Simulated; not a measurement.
**The CdS/CdSe superlattice along [001]: levels across the interface**

Aim: core levels and layer-resolved states across the CdS/CdSe superlattice along [001]. Spin–orbit coupling is left out of the bands throughout.

Calculated with an electronic-structure code; DFT, LDA, plane-wave PAW, default files, scalar-relativistic.

## (1) Starting point

The cell holds 16 atoms: 8 Cd, 4 S and 4 Se. Cell: a = 4.125 Å, b = 4.125 Å, c = 24.624 Å, α = 90.0°, β = 90.0°, γ = 90.0°. It derives from CdS and CdSe. How the cell was made: superlattice; lower half CdS; upper half CdSe; 8 atomic planes a side; in-plane lattice 5.833 Å as the cubic edge; in-plane lattice (Å): 5.833. The structure's axis is c.

## (2) Relaxation

Atoms near a foreign or missing neighbour move off the ideal sites, so they are relaxed first.

Input file input.yaml:

```yaml
crystal:
  lattice:
    - [4.1245538547, 0.0, 0.0]
    - [0.0, 4.1245538547, 0.0]
    - [0.0, 0.0, 24.6236780682]
  atoms:
    - { symbol: Cd, position: [0.0, 0.0, 0.0] }
    - { symbol: S, position: [0.5, 0.0, 0.0592214533] }
    - { symbol: Cd, position: [0.5, 0.5, 0.1184429065] }
    - { symbol: S, position: [0.0, 0.5, 0.1776643598] }
    - { symbol: Cd, position: [0.0, 0.0, 0.2368858131] }
    - { symbol: S, position: [0.5, 0.0, 0.2961072663] }
    - { symbol: Cd, position: [0.5, 0.5, 0.3553287196] }
    - { symbol: S, position: [0.0, 0.5, 0.4145501729] }
    - { symbol: Cd, position: [0.0, 0.0, 0.4737716261] }
    - { symbol: Se, position: [0.5, 0.0, 0.5395501729] }
    - { symbol: Cd, position: [0.5, 0.5, 0.6053287196] }
    - { symbol: Se, position: [0.0, 0.5, 0.6711072663] }
    - { symbol: Cd, position: [0.0, 0.0, 0.7368858131] }
    - { symbol: Se, position: [0.5, 0.0, 0.8026643598] }
    - { symbol: Cd, position: [0.5, 0.5, 0.8684429065] }
    - { symbol: Se, position: [0.0, 0.5, 0.9342214533] }
kpoints:
  mp_grid: { grid: [6, 6, 1] }
scf:
  occupations: { method: fermi_dirac, width: 0.02 }
  n_extra_bands: 16
hamiltonian:
  xc: lda
  pseudopotentials: { kind: paw }
output:
  forces: true
relax:
  f_tol: 0.03
  max_steps: 40
  cell: { fix: [a, b, angles] }
```

Started as:

```bash
dft run input.yaml --threads 3 --pin off --max-ram 8192MiB --backend cpu --events-out ev --progress --plain --runs-dir out
```

Numbers of over 12 decimals in the logs are rounded to 6 here.

Log:

```text
scf.n_extra_bands = 16 over 124 filled bands (N_el = 248.0): the run solves 140 bands
Engine: dft, x86_64-unknown-linux-gnu
Pseudopotentials: kind: paw
Pseudopotential: Cd, paw, valence charge 20, recommended cutoff 420 eV (normal), Cd.paw
Pseudopotential: S, paw, valence charge 6, recommended cutoff 420 eV (normal), S.paw
Pseudopotential: Se, paw, valence charge 16, recommended cutoff 420 eV (normal), Se.paw
Functional definition: SPW92
  exchange = slater_x
  correlation = pw_c
Crystal: 16 atoms, lattice volume = 418.897 Å³
Basis set: ecut = 420 eV, 8171 PW (Γ)
Bands: 140, of which v1, the nominal top of the filled ones, is band 124 counted from 1 (123 counted from 0)
Symmetry: 8 space group operations
Space group: P-4m2 (ITA 115), of the structure as read, at distance tolerance 7.5e-5 Å
k-points: 10 of 36
Non-local potential: Cd, projectors of the file, l = 0: 3, l = 1: 2, l = 2: 2, l = 3: 1
Non-local potential: S, projectors of the file, l = 0: 2, l = 1: 2, l = 2: 2
Non-local potential: Se, projectors of the file, l = 0: 2, l = 1: 2, l = 2: 3, l = 3: 1
PAW form: soft (Blöchl's): semilocal exchange-correlation on the pseudo side does not see the compensation charge
PAW frozen core: Cd, regenerated for the run's functional, and the local potential with it (the file was generated under x = pbe(κ = 0.804, μ = 0.219515), c = pbe(β = 0.066725))
PAW frozen core: S, regenerated for the run's functional, and the local potential with it (the file was generated under x = pbe(κ = 0.804, μ = 0.219515), c = pbe(β = 0.066725))
PAW frozen core: Se, regenerated for the run's functional, and the local potential with it (the file was generated under x = pbe(κ = 0.804, μ = 0.219515), c = pbe(β = 0.066725))
PAW one-centre angular grid: Cd, 590 points (default); XC on 64 Gauss nodes
PAW one-centre angular grid: S, 110 points (default); XC on 64 Gauss nodes
PAW one-centre angular grid: Se, 590 points (default); XC on 64 Gauss nodes
Initial density: superposition of atomic densities (neutral atoms: chi_scale 0, normalization atom), corrected by the library's trained network
Initial wavefunctions: pseudopotential atomic-orbital guess
Functional: x = slater, c = lda
SCF iter   1: F=—  HF=-89963.393252 eV  |F-HF|=—  |Δ(HF+E_count)|=         —  Δρ=7.81e-3  dr2=2.53e-1  ethr=1.77e-3  ⟨swp⟩=6.0  Hψ=4782  notcnv=0  defer=2
preconditioner: auto → Resta (q_TF=auto, 2.500 Å⁻¹)  ε∞=5.2  [insulator: Δε(μ)=0.397 eV  Ē_g=10.568 eV  σ=0.020 eV  W_gap=1.00  n_scr=114 (ndim 8)  ℏωp=21.8 eV  f_vac=0.167  D(μ)=0.00/eV (n_scr^D=0)  ε∞_Penn≈5.2]
SCF iter   2: F=—  HF=-89963.329515 eV  |F-HF|=—  |Δ(HF+E_count)|=   6.37e-2  Δρ=3.21e-3  dr2=4.33e-2  ethr=1.02e-4  ⟨swp⟩=2.7  Hψ=2649  notcnv=0  defer=86
SCF iter   3: F=—  HF=-89963.318371 eV  |F-HF|=—  |Δ(HF+E_count)|=   1.11e-2  Δρ=9.94e-4  dr2=4.16e-3  ethr=1.75e-5  ⟨swp⟩=2.0  Hψ=1752  notcnv=0  defer=86
SCF iter   4: F=—  HF=-89963.317760 eV  |F-HF|=—  |Δ(HF+E_count)|=   6.11e-4  Δρ=2.18e-4  dr2=2.97e-4  ethr=1.68e-6  ⟨swp⟩=2.0  Hψ=1546  notcnv=0  defer=86
SCF iter   5: F=—  HF=-89963.317832 eV  |F-HF|=—  |Δ(HF+E_count)|=   7.19e-5  Δρ=8.17e-5  dr2=4.35e-5  ethr=1.20e-7  ⟨swp⟩=2.1  Hψ=2169  notcnv=0  defer=86
SCF iter   6: F=—  HF=-89963.318241 eV  |F-HF|=—  |Δ(HF+E_count)|=   4.09e-4  Δρ=2.49e-5  dr2=4.46e-6  ethr=1.75e-8  ⟨swp⟩=2.0  Hψ=2258  notcnv=0  defer=86
SCF iter   7: F=—  HF=-89963.318241 eV  |F-HF|=—  |Δ(HF+E_count)|=   1.05e-7  Δρ=9.79e-6  dr2=4.02e-7  ethr=1.80e-9  ⟨swp⟩=2.0  Hψ=2234  notcnv=0  defer=86
SCF iter   8: F=-89963.318241 eV  HF=-89963.318241 eV  |F-HF|=1.91e-8  |Δ(HF+E_count)|=   2.53e-8  Δρ=2.84e-6  dr2=3.99e-8  ethr=4.03e-11  ⟨swp⟩=4.0  Hψ=4796  notcnv=0
SCF 1 converged in 8 iterations: F = -89963.318241 eV  dr2 = 3.99e-8
  greatest PAW one-centre occupation: 1.000 electrons in one spin orbital (limit 2), on the Cd atom at site 12 (counted from 0), in its partial waves of l = 0
relax step   1: F+E_penalty+E_count = -89963.31824107 eV  Δ(F+E_penalty+E_count) = +0.000e0 eV  max|allowed force component| = 6.424e-2 eV/Å  Δτ_max = 0.0000 Å  P = -1.787 GPa  Ω = 418.897 Å³  fix = [a, b, alpha, beta, gamma]  reactions: a -1.330, b -1.330 GPa  (8 SCF iters, dr2 threshold 1.00e-7 eV, accepted)
Crystal: 16 atoms, lattice volume = 402.787 Å³
Basis set: ecut = 420 eV, 7871 PW (Γ)
Initial density: handed on by an earlier stage of this run
Initial wavefunctions: those handed on with the density
iter 1 solved again at ethr=4.48e-5 eV; its pass at ethr=3.10e-3 eV (dr2=1.11e-1 eV) is discarded
SCF iter   1: F=—  HF=-89963.455245 eV  |F-HF|=—  |Δ(HF+E_count)|=         —  Δρ=3.21e-3  dr2=1.12e-1  ethr=4.48e-5  ⟨swp⟩=3.0  Hψ=6710  notcnv=0
preconditioner: auto → Resta (q_TF=auto, 2.516 Å⁻¹)  ε∞=5.2  [insulator: Δε(μ)=0.435 eV  Ē_g=10.826 eV  σ=0.020 eV  W_gap=1.00  n_scr=114 (ndim 8)  ℏωp=22.2 eV  f_vac=0.141  D(μ)=0.00/eV (n_scr^D=0)  ε∞_Penn≈5.2]
SCF iter   2: F=—  HF=-89963.436466 eV  |F-HF|=—  |Δ(HF+E_count)|=   1.88e-2  Δρ=1.65e-3  dr2=1.40e-2  ethr=4.48e-5  ⟨swp⟩=2.9  Hψ=1866  notcnv=0  defer=3
SCF iter   3: F=—  HF=-89963.433491 eV  |F-HF|=—  |Δ(HF+E_count)|=   2.97e-3  Δρ=5.17e-4  dr2=1.30e-3  ethr=5.64e-6  ⟨swp⟩=2.0  Hψ=2740  notcnv=0  defer=85
SCF iter   4: F=—  HF=-89963.433628 eV  |F-HF|=—  |Δ(HF+E_count)|=   1.37e-4  Δρ=1.61e-4  dr2=1.90e-4  ethr=5.25e-7  ⟨swp⟩=2.0  Hψ=2417  notcnv=0  defer=85
SCF iter   5: F=—  HF=-89963.433536 eV  |F-HF|=—  |Δ(HF+E_count)|=   9.24e-5  Δρ=7.32e-5  dr2=2.07e-5  ethr=7.66e-8  ⟨swp⟩=2.0  Hψ=2292  notcnv=0  defer=90
SCF iter   6: F=—  HF=-89963.433540 eV  |F-HF|=—  |Δ(HF+E_count)|=   4.61e-6  Δρ=2.11e-5  dr2=1.64e-6  ethr=8.36e-9  ⟨swp⟩=2.0  Hψ=2318  notcnv=0  defer=90
SCF iter   7: F=-89963.433541 eV  HF=-89963.433541 eV  |F-HF|=2.01e-7  |Δ(HF+E_count)|=   6.29e-7  Δρ=1.01e-5  dr2=3.13e-7  ethr=6.45e-10  ⟨swp⟩=4.0  Hψ=5154  notcnv=0
SCF 2 converged in 7 iterations: F = -89963.433541 eV  dr2 = 3.13e-7
  greatest PAW one-centre occupation: 1.000 electrons in one spin orbital (limit 2), on the Cd atom at site 14 (counted from 0), in its partial waves of l = 0
relax step   2: F+E_penalty+E_count = -89963.43354057 eV  Δ(F+E_penalty+E_count) = -1.153e-1 eV  max|allowed force component| = 1.158e-1 eV/Å  Δτ_max = 0.0548 Å  P = +0.646 GPa  Ω = 402.787 Å³  energy of the carried Pulay correction = +2.076e-3 eV  fix = [a, b, alpha, beta, gamma]  reactions: a +0.751, b +0.751 GPa  (7 SCF iters, dr2 threshold 1.60e-6 eV, accepted)
Crystal: 16 atoms, lattice volume = 404.742 Å³
Basis set: ecut = 420 eV, 7879 PW (Γ)
iter 1 solved again at ethr=8.78e-6 eV; its pass at ethr=3.10e-3 eV (dr2=2.18e-2 eV) is discarded
SCF iter   1: F=—  HF=-89963.448187 eV  |F-HF|=—  |Δ(HF+E_count)|=         —  Δρ=2.73e-3  dr2=2.14e-2  ethr=8.78e-6  ⟨swp⟩=2.5  Hψ=6411  notcnv=0
preconditioner: auto → Resta (q_TF=auto, 2.514 Å⁻¹)  ε∞=5.2  [insulator: Δε(μ)=0.557 eV  Ē_g=10.796 eV  σ=0.020 eV  W_gap=1.00  n_scr=114 (ndim 8)  ℏωp=22.1 eV  f_vac=0.147  D(μ)=0.00/eV (n_scr^D=0)  ε∞_Penn≈5.2]
SCF iter   2: F=—  HF=-89963.442083 eV  |F-HF|=—  |Δ(HF+E_count)|=   6.10e-3  Δρ=1.32e-3  dr2=3.80e-3  ethr=8.62e-6  ⟨swp⟩=2.1  Hψ=2381  notcnv=0
SCF iter   3: F=—  HF=-89963.441042 eV  |F-HF|=—  |Δ(HF+E_count)|=   1.04e-3  Δρ=2.15e-4  dr2=1.61e-4  ethr=1.53e-6  ⟨swp⟩=2.0  Hψ=2419  notcnv=0
SCF iter   4: F=—  HF=-89963.441418 eV  |F-HF|=—  |Δ(HF+E_count)|=   3.77e-4  Δρ=6.80e-5  dr2=2.26e-5  ethr=6.49e-8  ⟨swp⟩=2.0  Hψ=2459  notcnv=0
SCF iter   5: F=—  HF=-89963.441412 eV  |F-HF|=—  |Δ(HF+E_count)|=   6.00e-6  Δρ=2.37e-5  dr2=2.68e-6  ethr=9.11e-9  ⟨swp⟩=2.0  Hψ=2518  notcnv=0
SCF iter   6: F=-89963.441412 eV  HF=-89963.441412 eV  |F-HF|=1.51e-7  |Δ(HF+E_count)|=   3.73e-7  Δρ=8.21e-6  dr2=4.48e-7  ethr=3.38e-10  ⟨swp⟩=4.0  Hψ=5134  notcnv=0
SCF 3 converged in 6 iterations: F = -89963.441412 eV  dr2 = 4.48e-7
relax step   3: F+E_penalty+E_count = -89963.44141180 eV  Δ(F+E_penalty+E_count) = -7.871e-3 eV  max|allowed force component| = 8.525e-3 eV/Å  Δτ_max = 0.0521 Å  P = +0.313 GPa  Ω = 404.742 Å³  energy of the carried Pulay correction = +1.820e-3 eV  fix = [a, b, alpha, beta, gamma]  reactions: a +0.471, b +0.471 GPa  (6 SCF iters, dr2 threshold 8.39e-7 eV, accepted)
Initial wavefunctions: pseudopotential atomic-orbital guess (no wavefunctions were taken with the density)
iter 1 solved again at ethr=8.66e-8 eV; its pass at ethr=3.10e-3 eV (dr2=2.15e-4 eV) is discarded
SCF iter   1: F=—  HF=-89963.439153 eV  |F-HF|=—  |Δ(HF+E_count)|=         —  Δρ=5.48e-5  dr2=2.23e-6  ethr=8.66e-8  ⟨swp⟩=3.0  Hψ=8599  notcnv=0
preconditioner: auto → Resta (q_TF=auto, 2.514 Å⁻¹)  ε∞=5.2  [insulator: Δε(μ)=0.539 eV  Ē_g=10.797 eV  σ=0.020 eV  W_gap=1.00  n_scr=114 (ndim 8)  ℏωp=22.1 eV  f_vac=0.147  D(μ)=0.00/eV (n_scr^D=0)  ε∞_Penn≈5.2]
SCF iter   2: F=—  HF=-89963.439447 eV  |F-HF|=—  |Δ(HF+E_count)|=   2.94e-4  Δρ=2.71e-5  dr2=7.08e-7  ethr=8.98e-10  ⟨swp⟩=2.0  Hψ=2567  notcnv=0
SCF iter   3: F=—  HF=-89963.439448 eV  |F-HF|=—  |Δ(HF+E_count)|=   1.03e-7  Δρ=8.14e-6  dr2=1.04e-7  ethr=2.85e-10  ⟨swp⟩=1.0  Hψ=1400  notcnv=0
SCF iter   4: F=—  HF=-89963.439448 eV  |F-HF|=—  |Δ(HF+E_count)|=   7.16e-9  Δρ=1.40e-6  dr2=1.03e-8  ethr=4.21e-11  ⟨swp⟩=2.7  Hψ=2244  notcnv=0
SCF iter   5: F=—  HF=-89963.439448 eV  |F-HF|=—  |Δ(HF+E_count)|=   1.56e-9  Δρ=6.46e-7  dr2=2.54e-9  ethr=4.15e-12  ⟨swp⟩=2.0  Hψ=2435  notcnv=0
SCF iter   6: F=-89963.439448 eV  HF=-89963.439448 eV  |F-HF|=2.91e-11  |Δ(HF+E_count)|=  4.37e-11  Δρ=1.26e-7  dr2=9.01e-11  ethr=1.00e-12  ⟨swp⟩=3.0  Hψ=5153  notcnv=0
SCF 4 converged in 6 iterations: F = -89963.439448 eV  dr2 = 9.01e-11
relax step   4: F+E_penalty+E_count = -89963.43944754 eV  Δ(F+E_penalty+E_count) = +1.964e-3 eV  max|allowed force component| = 8.500e-3 eV/Å  Δτ_max = 0.0000 Å  P = +0.314 GPa  Ω = 404.742 Å³  fix = [a, b, alpha, beta, gamma]  reactions: a +0.472, b +0.472 GPa  stress off target by 2.42e-3 GPa on what of the cell is left free  SCF on the basis re-selected at this cell (its energy is not comparable with the rows above)  (6 SCF iters)
basis re-selected at this cell: Δ(F+E_penalty+E_count) = +1.964e-3 eV, ΔP = +0.001 GPa vs the last step (what re-selecting the basis moved, of the pressure what is left beyond the Pulay correction that the steps carried, after the strain that the cell walked since its last selection, with what the two solves' SCF thresholds leave and, on support functions, any second-order correction that the steps lacked; it is no measure of the basis error at this ecutwfc). The dense FFT grid was sized anew with the basis: this SCF ran on 30×30×160 points, the steps before it on 30×30×180, so part of this shift can come from that change (see relax.cell in the input reference). [rest of the remark cut]
SCF converged after 6 iterations
Free energy (F): -89963.439448 eV
Harris-Foulkes:  -89963.439448 eV  (|F-HF|=2.91e-11)
Internal energy: -89963.439447 eV  (E = F + TS)
E sigma→0 (E₀):  -89963.439448 eV
Entropy (-TS):   -0.000000 eV (-0.000 meV/atom)
Fermi energy:    7.977929 eV
--- Per-component energies (eV) ---
  E_band       = -5535.505732
  E_kinetic    = 4953.236639
  E_local      = -44982.543831  (includes V_loc(G=0)·N_el)
  E_nonlocal   = -1912.351948
  E_hartree    = 21211.261882
  E_xc         = -2205.918400
  E_vxc        = -2519.239846  (∫ρ·V_xc dr)
  E_paw        = -41161.754489  (= ΣΔE_a)
  E_vpaw       = -3497.129169  (= ΣTr[D̂ρ^β])
  E_aug_tail   = -0.002184  (compensation charges beyond the density's cutoff)
  E_ewald      = -25880.981908
  E_core_change = 15.614790  (= ΣΔE_core)
  E_smearing   = -0.000000  (= −TS)
  E_closure    = -0.000000  (closes the sum)
  Σ components = -89963.439448   (vs F -89963.439448, Δ=0.00e0)
--- Forces (eV/Å), atoms counted from 1 ---
  atom   1  Cd    -0.00000000     0.00000000    -0.00811216
  atom   2  S      0.00000000    -0.00000000    -0.00850026
  atom   3  Cd    -0.00000000     0.00000000     0.00231668
  atom   4  S      0.00000000    -0.00000000     0.00228095
  atom   5  Cd    -0.00000000     0.00000000     0.00000000
  atom   6  S      0.00000000    -0.00000000    -0.00228095
  atom   7  Cd    -0.00000000     0.00000000    -0.00231668
  atom   8  S      0.00000000    -0.00000000     0.00850026
  atom   9  Cd    -0.00000000     0.00000000     0.00811216
  atom  10  Se     0.00000000    -0.00000000     0.00811718
  atom  11  Cd    -0.00000000     0.00000000    -0.00267798
  atom  12  Se     0.00000000    -0.00000000    -0.00285175
  atom  13  Cd    -0.00000000     0.00000000     0.00000000
  atom  14  Se     0.00000000    -0.00000000     0.00285175
  atom  15  Cd    -0.00000000     0.00000000     0.00267798
  atom  16  Se     0.00000000    -0.00000000    -0.00811718
  max |Σ_I F_I| component: 2.68e-16 eV/Å
--- Stress (GPa, compression-positive) ---
        0.472317       0.000000       0.000000
        0.000000       0.472317      -0.000000
        0.000000      -0.000000      -0.002420
  P = ⅓ Tr σ = 0.3141 GPa (3.141 kbar)
--- Relaxed structure (3 steps of the walk, 3 accepted, 1 SCFs on fresh bases) ---
  F+E_penalty+E_count = -89963.43944754 eV   max|allowed force component| = 8.500e-3 eV/Å   (the final SCF, on the basis selected at the relaxed cell)
  cell:  # Å, volume = 404.7422 Å³
    - [4.1245538547, 0.0, 0]
    - [0.0, 4.1245538547, 0.0]
    - [0, 0.0, 23.791650]
  atoms:
    - { symbol: Cd, position: [0, 0.0, -0.000109505] }
    - { symbol: S, position: [0.5, 0.0, 0.059255] }
    - { symbol: Cd, position: [0.5, 0.5, 0.118506] }
    - { symbol: S, position: [0, 0.5, 0.177683] }
    - { symbol: Cd, position: [0, 0.0, 0.236886] }
    - { symbol: S, position: [0.5, 0.0, 0.296089] }
    - { symbol: Cd, position: [0.5, 0.5, 0.355266] }
    - { symbol: S, position: [0, 0.5, 0.414517] }
    - { symbol: Cd, position: [0, 0.0, 0.473881] }
    - { symbol: Se, position: [0.5, 0.0, 0.539583] }
    - { symbol: Cd, position: [0.5, 0.5, 0.605307] }
    - { symbol: Se, position: [0, 0.5, 0.671111] }
    - { symbol: Cd, position: [0, 0.0, 0.736886] }
    - { symbol: Se, position: [0.5, 0.0, 0.802661] }
    - { symbol: Cd, position: [0.5, 0.5, 0.868464] }
    - { symbol: Se, position: [0, 0.5, 0.934189] }
```

It took 64 s on 3 threads of Intel Xeon at 2.80GHz (Skylake/Cascade Lake), shared host; peak memory 1.3 GiB; 2.6 min of CPU time.

Step by step:

| step | energy less that of the first step (eV) | largest force component (eV/Å) | pressure (GPa) | volume (Å³) |
| --- | --- | --- | --- | --- |
| 1 | 0.0000 | 0.0642 | -1.79 | 418.90 |
| 2 | -0.1153 | 0.1158 | 0.65 | 402.79 |
| 3 | -0.1232 | 0.0085 | 0.31 | 404.74 |
| 4* | -0.1212 | 0.0085 | 0.31 | 404.74 |

Relaxation steps marked * repeat the geometry before them on a plane-wave basis chosen anew for their cell, so energy and pressure can jump there.

The run keeps the 8 symmetry operations that it works with, so distortions that break them were not tested.

| cell as run | before | after | change |
| --- | --- | --- | --- |
| a (Å) | 4.125 | 4.125 | +0.0 % |
| b (Å) | 4.125 | 4.125 | +0.0 % |
| c (Å) | 24.624 | 23.792 | -3.4 % |
| volume (Å³/atom) | 26.18 | 25.30 | -3.4 % |

This step gave:

* free energy: -89963.4394 eV
* Fermi energy: 7.978 eV
* gap by band count: 0.5391 eV
* symmetry operations: 8
* pressure: 0.3141 GPa

The relaxation ends with a largest force component of 0.0085 eV/Å.

(Part 1 of 3 ends here.)

[Logs are printed without paths, hosts, clocks, repeated set-up lines and the standing remarks that a program may print on its own settings, such as how far it seeks lower states.]

[Hosts, paths, dates, database ids (printed as entryN), source tags and the programs' standing remarks are cut or masked in the printed files.]

[Maps of the electrostatic potential energy from the program leave out the sawtooth potential of an applied field or a dipole correction, so their vacuum need not be flat; work functions include it.]
